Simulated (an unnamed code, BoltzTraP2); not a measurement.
# ZnS (Wurtzite-2H): band edges, effective masses and transport

Aim: where do the bands of ZnS (Wurtzite-2H) have their extrema, how heavy are electrons and holes, and what Seebeck coefficient follows?

Program: the unnamed code. Level of theory: DFT LDA, scalar-relativistic, plane waves, PAW. Results are calculated unless marked as measured.

Most raw output is cut from this account.

The database entry behind the starting cell differs from later determinations by our own check (about 0.4 % short), so it need not match the best structure at ambient conditions.

## 1. Starting point

Symmetry: P6_3mc, No. 186, hexagonal system. The conventional cell has a = 3.811 Å, b = 3.811 Å, c = 6.234 Å, α = 90.00°, β = 90.00°, γ = 120.00°. Zn has 4 S at 2.31 to 2.40 Å nearest. S has 4 Zn at 2.31 to 2.40 Å nearest. Farther neighbours and most contacts between anions are not listed.

## 2. A first look on a coarse mesh

A cheap first run: it tells metal from semiconductor and sets the mesh and the occupations of what follows.

Input file input.yaml:

```yaml
crystal:
  lattice:
    - [3.811, 0.0, 0.0]
    - [-1.9055, 3.300423, 0.0]
    - [0.0, 0.0, 6.234]
  atoms:
    - { symbol: Zn, position: [0.333333, 0.666667, 0.0] }
    - { symbol: Zn, position: [0.666667, 0.333333, 0.5] }
    - { symbol: S, position: [0.333333, 0.666667, 0.385] }
    - { symbol: S, position: [0.666667, 0.333333, 0.885] }
kpoints:
  mp_grid: { grid: [6, 6, 4] }
hamiltonian:
  xc: lda
scf:
  occupations: { method: gaussian, width: 0.1 }
output:
  forces: true
  stress: true
  eigenvalues: true
```

Started as:

```bash
$ dft run input.yaml --threads 2 --pin off --max-ram 5120MiB --backend cpu --events-out ev --progress --plain --runs-dir out
```

It took 2.6 s on 2 threads of Intel Xeon at 2.60GHz (Ice Lake), shared host; peak memory 0.36 GiB.

This step gave:

- free energy: -8234.7881 eV
- pressure: -3.891 GPa
- energy per atom: -2058.6970 eV
- volume per atom: 19.60 Å³
- VBM k: 0, 0, 0
- CBM k: 0, 0, 0
- gap on the ground-state mesh: 1.988 eV
- direct gap on the ground-state mesh: 1.988 eV

Force by atom:

```csv
atom,x (eV/Å),y (eV/Å),z (eV/Å),size
Zn1,0.000,0.000,0.296,0.296
Zn2,0.000,0.000,0.296,0.296
S3,0.000,0.000,-0.296,0.296
S4,0.000,0.000,-0.296,0.296
```

The cell starts stretched (-3.9 GPa), and the mesh shows a gap of 1.99 eV.

## 3. Relaxation

Gaps and masses hang on the geometry, which is therefore relaxed at this level first.

input.yaml, the sections that differ from step 2:

```yaml
kpoints:
  mp_grid: { grid: [9, 9, 6] }
scf:
  occupations: { method: gaussian, width: 0.02 }
output:
  forces: true
  stress: true
  eigenvalues: true
  write_density: true
  write_potential: true
  elf: true
  volumetric_format: npy
relax:
  adjacent_minimum: "off"
  f_tol: 0.005
  max_steps: 80
  cell: { stress_tol: 0.05 }
# crystal, hamiltonian: as in step 2
```

Elapsed: 19 s, on 2 threads; peak memory 0.43 GiB.

The steps of the relaxation:

```csv
step,energy less that of the first step (eV),largest force component (eV/Å),pressure (GPa),volume (Å³)
1,0.0000,0.2946,-3.90,78.41
2,-0.0556,0.2291,-1.67,75.96
3,-0.0744,0.0075,0.50,73.93
4,-0.0751,0.0025,-0.02,74.36
5,-0.0751,0.0002,0.00,74.34
6*,-0.0738,0.0001,0.00,74.34
```

Relaxation steps marked * repeat the geometry before them on a plane-wave basis chosen anew for their cell, so energy and pressure can jump there.

The run keeps the 12 symmetry operations that it works with, so distortions that break them were not tested.

```csv
"conventional cell, symmetrised",before,after,change
a (Å),3.811,3.738,-1.9 %
b (Å),3.811,3.738,-1.9 %
c (Å),6.234,6.143,-1.5 %
volume (Å³/atom),19.60,18.59,-5.2 %
```

The atoms that moved most (Å, as changes of fractional coordinates times the final cell):

```csv
atom,dx,dy,dz,length
S3,0.000,0.000,-0.034,0.034
Zn1,0.000,0.000,0.034,0.034
Zn2,0.000,0.000,0.034,0.034
S4,0.000,0.000,-0.034,0.034
```

Final coordinates:

```xyz
4
Lattice="3.7382 0.0000 0.0000 -1.8691 3.2374 0.0000 0.0000 0.0000 6.1430" Properties=species:S:1:pos:R:3 pbc="T T T"
Zn    0.0000    2.1583    0.0343
Zn    1.8691    1.0791    3.1058
S     0.0000    2.1583    2.3307
S     1.8691    1.0791    5.4022
```

Numbers from this step:

| Quantity | Value |
| --- | --- |
| free energy | -8234.8659 eV |
| pressure | -0.002021 GPa |
| energy per atom | -2058.7165 eV |
| volume per atom | 18.59 Å³ |
| gap on the ground-state mesh | 2.192 eV |
| direct gap on the ground-state mesh | 2.192 eV |

ELF in the ac plane at fractional y = 0.333, with atoms of Zn and S within 0.2 Å of it. It is the smooth field of the valence electrons, not physical close to the nuclei.

Ten even steps from '_' (0.00) to '@' (0.88), each cell a mean:
```
==::..::--**@@@@%%**##@@@@%%
++::..::==##@@@@++..--%%@@@@
**::..::==%%@@%%--__..**@@@@
++::....==##@@%%++--==##@@%%
==..__..--**%%@@@@%%%%@@@@##
--..____::==##@@@@@@@@@@%%**
..______..::==****####**++--
..________..::::--------::::
..............::........::..
::::::::::::::..______..::..
--======--::::..________..::
==******++--::__________..::
**##%%##**==::..______..::::
**%%%%%%##++::::........::--
**########++--::::::::::::==
**######**++--::........::==
==++****++--::............::
::--====--::..____________..
..::::::....________________
............................
..........::::==++++++==--::
::......::--++####%%%%##**==
::::..::::==##@@@@%%@@@@%%**
```
Columns run along a (3.7 Å), rows up along c (6.1 Å). Atoms in or near the plane, at fractional coordinates: Zn at (0.67, 0.51), S at (0.67, 0.88).

Electrostatic potential energy in the ac plane at fractional y = 0.333, with atoms of Zn and S within 0.2 Å of it. With pseudopotentials it is smooth inside the atoms' cores, unlike the true potential.

Ten even steps from '_' (-33 eV) to '@' (11 eV), each cell a mean:
```
@@%%%%%%%%%%##==..____::**%%
@@@@@@@@@@%%**::__..____==%%
@@@@@@@@@@%%++....::..__--##
@@@@@@@@@@%%**::__..__..++%%
@@@@@@@@@@@@%%++::__..--##%%
@@@@@@@@@@@@@@##**++++##%%@@
@@@@@@@@@@@@@@%%%%%%%%%%@@@@
@@@@@@@@@@@@@@%%##**##%%@@@@
@@@@@@@@@@@@%%**--::--++##@@
@@@@@@@@@@@@**--..____::++%%
@@@@@@@@@@%%++::______..==##
@@@@@@@@@@%%++::______..==##
@@@@%%@@@@%%**--..____::++%%
@@%%%%%%@@@@%%**--::--++##%%
@@%%%%%%@@@@@@%%##**##%%@@@@
@@@@@@@@@@@@@@@@@@@@@@@@@@@@
@@@@@@@@@@@@@@@@@@@@@@@@@@@@
@@@@@@@@@@@@@@@@@@@@@@@@@@@@
@@@@@@@@@@@@@@@@@@@@@@@@@@@@
@@@@@@@@@@@@@@@@@@@@@@@@@@@@
@@@@@@@@@@@@@@@@@@@@@@@@@@@@
@@%%%%%%@@@@@@@@%%%%%%%%@@@@
@@%%%%%%%%@@%%##++==++##%%@@
```
Columns run along a (3.7 Å; values clipped at the 3rd and 97th percentile), rows up along c (6.1 Å). Atoms in or near the plane, at fractional coordinates: Zn at (0.67, 0.51), S at (0.67, 0.88).

Valence density in the ac plane at fractional y = 0.333, with atoms of Zn and S within 0.2 Å of it. It is the smooth field of the valence electrons, not physical close to the nuclei.

Ten steps, logarithmic in the rise over the least value, from '_' (0 e/Å³) to '@' (29 e/Å³), each cell a mean:
```
............::----------::..
..______....::----::::----::
..______....::--::..::----::
__________..::----::::--::..
__________..::::--------::..
____________..::::--::::....
____________....::::::....__
______________..::::::....__
____________..::------::..__
____________..--**##**==::..
__________..::==%%@@@@**--..
............::==%%@@@@**--..
............::--++##**==::..
..............::--==--::....
............................
__........__________________
____________________________
____________________________
____________________________
____________________________
____________________________
____________..............__
..............::::::::::....
```
Columns run along a (3.7 Å), rows up along c (6.1 Å). Atoms in or near the plane, at fractional coordinates: Zn at (0.67, 0.51), S at (0.67, 0.88).

## 4. Tight relaxation

The runs that follow take small differences, which need a base closer to rest than an ordinary relaxation gives.

Input file input.yaml:

```yaml
crystal:
  lattice:
    - [3.7382399575, 0.0, 0.0]
    - [-1.8691199787, 3.2374107686, 0.0]
    - [0.0, 0.0, 6.1429774421]
  atoms:
    - { symbol: Zn, position: [0.3333333333, 0.6666666667, 0.0055909363] }
    - { symbol: Zn, position: [0.6666666667, 0.3333333333, 0.5055909363] }
    - { symbol: S, position: [0.3333333333, 0.6666666667, 0.3794090637] }
    - { symbol: S, position: [0.6666666667, 0.3333333333, 0.8794090637] }
kpoints:
  mp_grid: { grid: [9, 9, 6] }
hamiltonian:
  xc: lda
scf:
  occupations: { method: fixed }
output:
  forces: true
  stress: true
  eigenvalues: true
relax:
  adjacent_minimum: "off"
  f_tol: 0.001
  max_steps: 60
  cell: { stress_tol: 0.01 }
```

Wall time 6.5 s (2 threads); peak memory 0.41 GiB.

Little changed from the start: no atom moved by 0.005 Å and no cell edge by 0.1 %.

Numbers from this step:

```yaml
pressure: -0.002019 GPa
```

## 5. Bands over the whole zone

A mesh of 18×18×10 points at fixed density shows where the extrema lie and feeds the interpolation.

input.yaml, the sections that differ from step 4:

```yaml
kpoints:
  mp_grid: { grid: [9, 9, 6] }
  band_path:
    path:
      - [[0.0, 0.0, 0.0], [0.5, 0.0, 0.0], [0.33333333, 0.33333333, 0.0], [0.0, 0.0, 0.0], [0.0, 0.0, 0.5], [0.5, 0.0, 0.5], [0.33333333, 0.33333333, 0.5], [0.0, 0.0, 0.5]]
      - [[0.5, 0.0, 0.5], [0.5, 0.0, 0.0]]
      - [[0.33333333, 0.33333333, 0.5], [0.33333333, 0.33333333, 0.0]]
    npoints: 8
scf:
  occupations: { method: gaussian, width: 0.01 }
  n_extra_bands: 10
output:
  eigenvalues: true
  boltztrap: { nscf_kmesh: [18, 18, 10] }
checkpoint:
  read: start.run
  write: ck
  compress: false
  write_wavefunctions: false
  write_every: 100000
# crystal, hamiltonian: as in step 4
# relax: removed
```

Elapsed: 14 s, on 2 threads; peak memory 0.51 GiB; 27 s of CPU time.

The electronic bands at the labelled points (eV, zero at the Fermi level of the run; v1 is the highest filled band, c1 the lowest empty one):

```csv
point,v4,v3,v2,v1,c1,c2,c3,c4
Γ,-2.08,-1.20,-1.10,-1.10,1.10,1.90,5.00,5.00
halfway,-3.45,-2.90,-1.83,-1.60,2.78,2.86,4.65,5.29
M,-4.71,-3.57,-3.01,-2.08,2.31,3.09,3.77,5.60
halfway,-4.76,-4.09,-3.16,-2.79,3.21,3.64,4.08,5.83
K,-5.36,-3.68,-3.68,-3.42,2.76,4.90,4.90,6.61
halfway,-4.00,-3.30,-2.05,-1.99,3.34,3.87,4.31,4.50
Γ,-2.08,-1.20,-1.10,-1.10,1.10,1.90,5.00,5.00
halfway,-1.95,-1.95,-1.25,-1.25,2.03,2.06,4.95,5.10
A,-1.62,-1.62,-1.62,-1.62,2.40,2.40,5.47,5.47
halfway,-3.01,-3.01,-2.30,-2.30,3.02,3.02,4.60,4.60
L,-2.91,-2.91,-2.88,-2.88,2.23,2.23,3.91,3.91
halfway,-3.80,-3.80,-2.69,-2.69,2.89,2.89,4.60,4.60
H,-4.48,-4.48,-2.60,-2.60,3.26,3.26,4.99,4.99
halfway,-3.01,-3.01,-2.77,-2.77,3.50,3.50,4.67,4.67
A,-1.62,-1.62,-1.62,-1.62,2.40,2.40,5.47,5.47
jump to L,-2.91,-2.91,-2.88,-2.88,2.23,2.23,3.91,3.91
halfway,-4.00,-3.37,-2.69,-2.33,2.17,2.46,4.46,4.73
M,-4.71,-3.57,-3.01,-2.08,2.31,3.09,3.77,5.60
jump to H,-4.48,-4.48,-2.60,-2.60,3.26,3.26,4.99,4.99
halfway,-5.10,-3.77,-3.13,-3.13,3.43,4.07,4.07,6.33
K,-5.36,-3.68,-3.68,-3.42,2.76,4.90,4.90,6.61
```

The path shows a direct gap of 2.19 eV (valence top at Γ, conduction bottom at Γ).

## 6. Locating the extrema

An extremum need not lie on a mesh point. Small steps around each candidate give slope and curvature, and a Newton step moves towards the true extremum.

input.yaml, the sections that differ from step 5:

```yaml
kpoints:
  mp_grid: { grid: [9, 9, 6] }
output:
  eigenvalues: true
  eigenstates:
    kpoints:
      - [0.0, -0.5, 0.4]
      - [0.030426939, -0.515213469, 0.4]
      - [0.0, -0.473649498, 0.4]
      - [0.0, -0.5, 0.45]
      - [0.021515095, -0.492124929, 0.4]
      - [0.021515095, -0.529390166, 0.4]
      - [0.021515095, -0.510757547, 0.435355339]
      - [0.021515095, -0.510757547, 0.364644661]
      - [0.0, -0.481367381, 0.435355339]
      - [0.0, -0.481367381, 0.364644661]
      - [-0.030426939, -0.484786531, 0.4]
      - [0.0, -0.526350502, 0.4]
      - [0.0, -0.5, 0.35]
      - [-0.021515095, -0.507875071, 0.4]
      - [-0.021515095, -0.470609834, 0.4]
      - [-0.021515095, -0.489242453, 0.364644661]
      - [-0.021515095, -0.489242453, 0.435355339]
      - [0.0, -0.518632619, 0.364644661]
      - [0.0, -0.518632619, 0.435355339]
# crystal, hamiltonian, scf, checkpoint: as in step 5
```

Run time: 3.8 s. Hardware: 2 threads; peak memory 0.41 GiB; 7.3 s of CPU time.

## 7. Locating the extrema

input.yaml, the sections that differ from step 6:

```yaml
output:
  eigenvalues: true
  eigenstates:
    kpoints:
      - [0.0, -0.5, 0.35945162]
      - [0.010142313, -0.505071156, 0.35945162]
      - [0.0, -0.491216499, 0.35945162]
      - [0.0, -0.5, 0.376118286]
      - [0.007171698, -0.497374976, 0.35945162]
      - [0.007171698, -0.509796722, 0.35945162]
      - [0.007171698, -0.503585849, 0.371236733]
      - [0.007171698, -0.503585849, 0.347666507]
      - [0.0, -0.493789127, 0.371236733]
      - [0.0, -0.493789127, 0.347666507]
      - [-0.010142313, -0.494928844, 0.35945162]
      - [0.0, -0.508783501, 0.35945162]
      - [0.0, -0.5, 0.342784953]
      - [-0.007171698, -0.502625024, 0.35945162]
      - [-0.007171698, -0.490203278, 0.35945162]
      - [-0.007171698, -0.496414151, 0.347666507]
      - [-0.007171698, -0.496414151, 0.371236733]
      - [0.0, -0.506210873, 0.347666507]
      - [0.0, -0.506210873, 0.371236733]
# crystal, kpoints, hamiltonian, scf, checkpoint: as in step 6
```

The job ended after 3.8 s (2 threads; peak memory 0.4 GiB; 7.3 s of CPU time).

## 8. Effective masses

The curvature is taken from levels at small steps around each extremum, in 13 directions and at two step lengths.

input.yaml, the sections that differ from step 7:

```yaml
output:
  eigenvalues: true
  eigenstates:
    kpoints:
      - [0.0, 0.0, 0.0]
      - [0.004759675, -0.002379837, 0.0]
      - [0.0, 0.004121999, 0.0]
      - [0.0, 0.0, 0.007821482]
      - [0.003365598, 0.001231895, 0.0]
      - [0.003365598, -0.004597493, 0.0]
      - [0.003365598, -0.001682799, 0.005530623]
      - [0.003365598, -0.001682799, -0.005530623]
      [... 151 more points cut here ...]
# crystal, kpoints, hamiltonian, scf, checkpoint: as in step 7
```

Elapsed: 10 s, on 2 threads; peak memory 0.47 GiB; 20 s of CPU time.

This step gave:

- gap: 2.192 eV
- least direct gap at the extrema: 2.192 eV

Principal masses from central differences at 0.008 and 0.03 1/Å; none where several bands meet, where no mass tensor could be fitted or where the gap at the point is too small for a parabola. Band extrema:

```csv
band,point,k1,k2,k3,valleys in the zone,degeneracy,E - E_VBM (eV),direct gap there (eV),m1 (m_e),m2 (m_e),m3 (m_e),DOS mass of one valley (m_e),conductivity mass (m_e),non-parabolicity (1/eV)
conduction,Γ,0,0,0,1,1,2.192,2.192,0.155,0.18,0.18,0.171,0.171,-
conduction,"(0,-0.5,0.36)",0,-0.5,0.3614,6,1,3.1,4.568,0.291,0.301,1.97,0.556,0.413,-
valence,Γ,0,0,0,1,2,0,2.192,-,-,-,-,-,-
```

Cartesian directions of the cell. Directional masses, by row:

```csv
band,point,branch from the edge,offset from the edge (eV),m along 100 (m_e),m along 010 (m_e),m along 001 (m_e),m along 110 (m_e),m along 101 (m_e),m along 011 (m_e),m along 111 (m_e)
conduction,Γ,1,0,0.18,0.18,0.155,0.18,0.166,0.166,0.171
conduction,"(0,-0.5,0.36)",1,0,0.301,1.99,0.292,0.523,0.296,0.506,0.413
valence,Γ,1,0,1.5,1.5,1.47,1.5,1.48,1.48,1.48
valence,Γ,2,0,0.169,0.169,1.47,0.169,0.305,0.305,0.241
valence,Γ,3,0.1033,1.3,1.3,0.14,1.3,0.252,0.252,0.345
```

The refined gap is 2.192 eV, within a few meV of the value on the ground-state mesh.

(Continued in part 2 of 2.)

[Launcher and loader lines and one remark on files are left out of these logs.]

[Logs are printed without paths, hosts, clocks, repeated set-up lines and the standing remarks that a program may print on its own settings, such as how far it seeks lower states.]

[Hosts, paths, dates, database ids (printed as entryN), source tags and the programs' standing remarks are cut or masked in the printed files.]
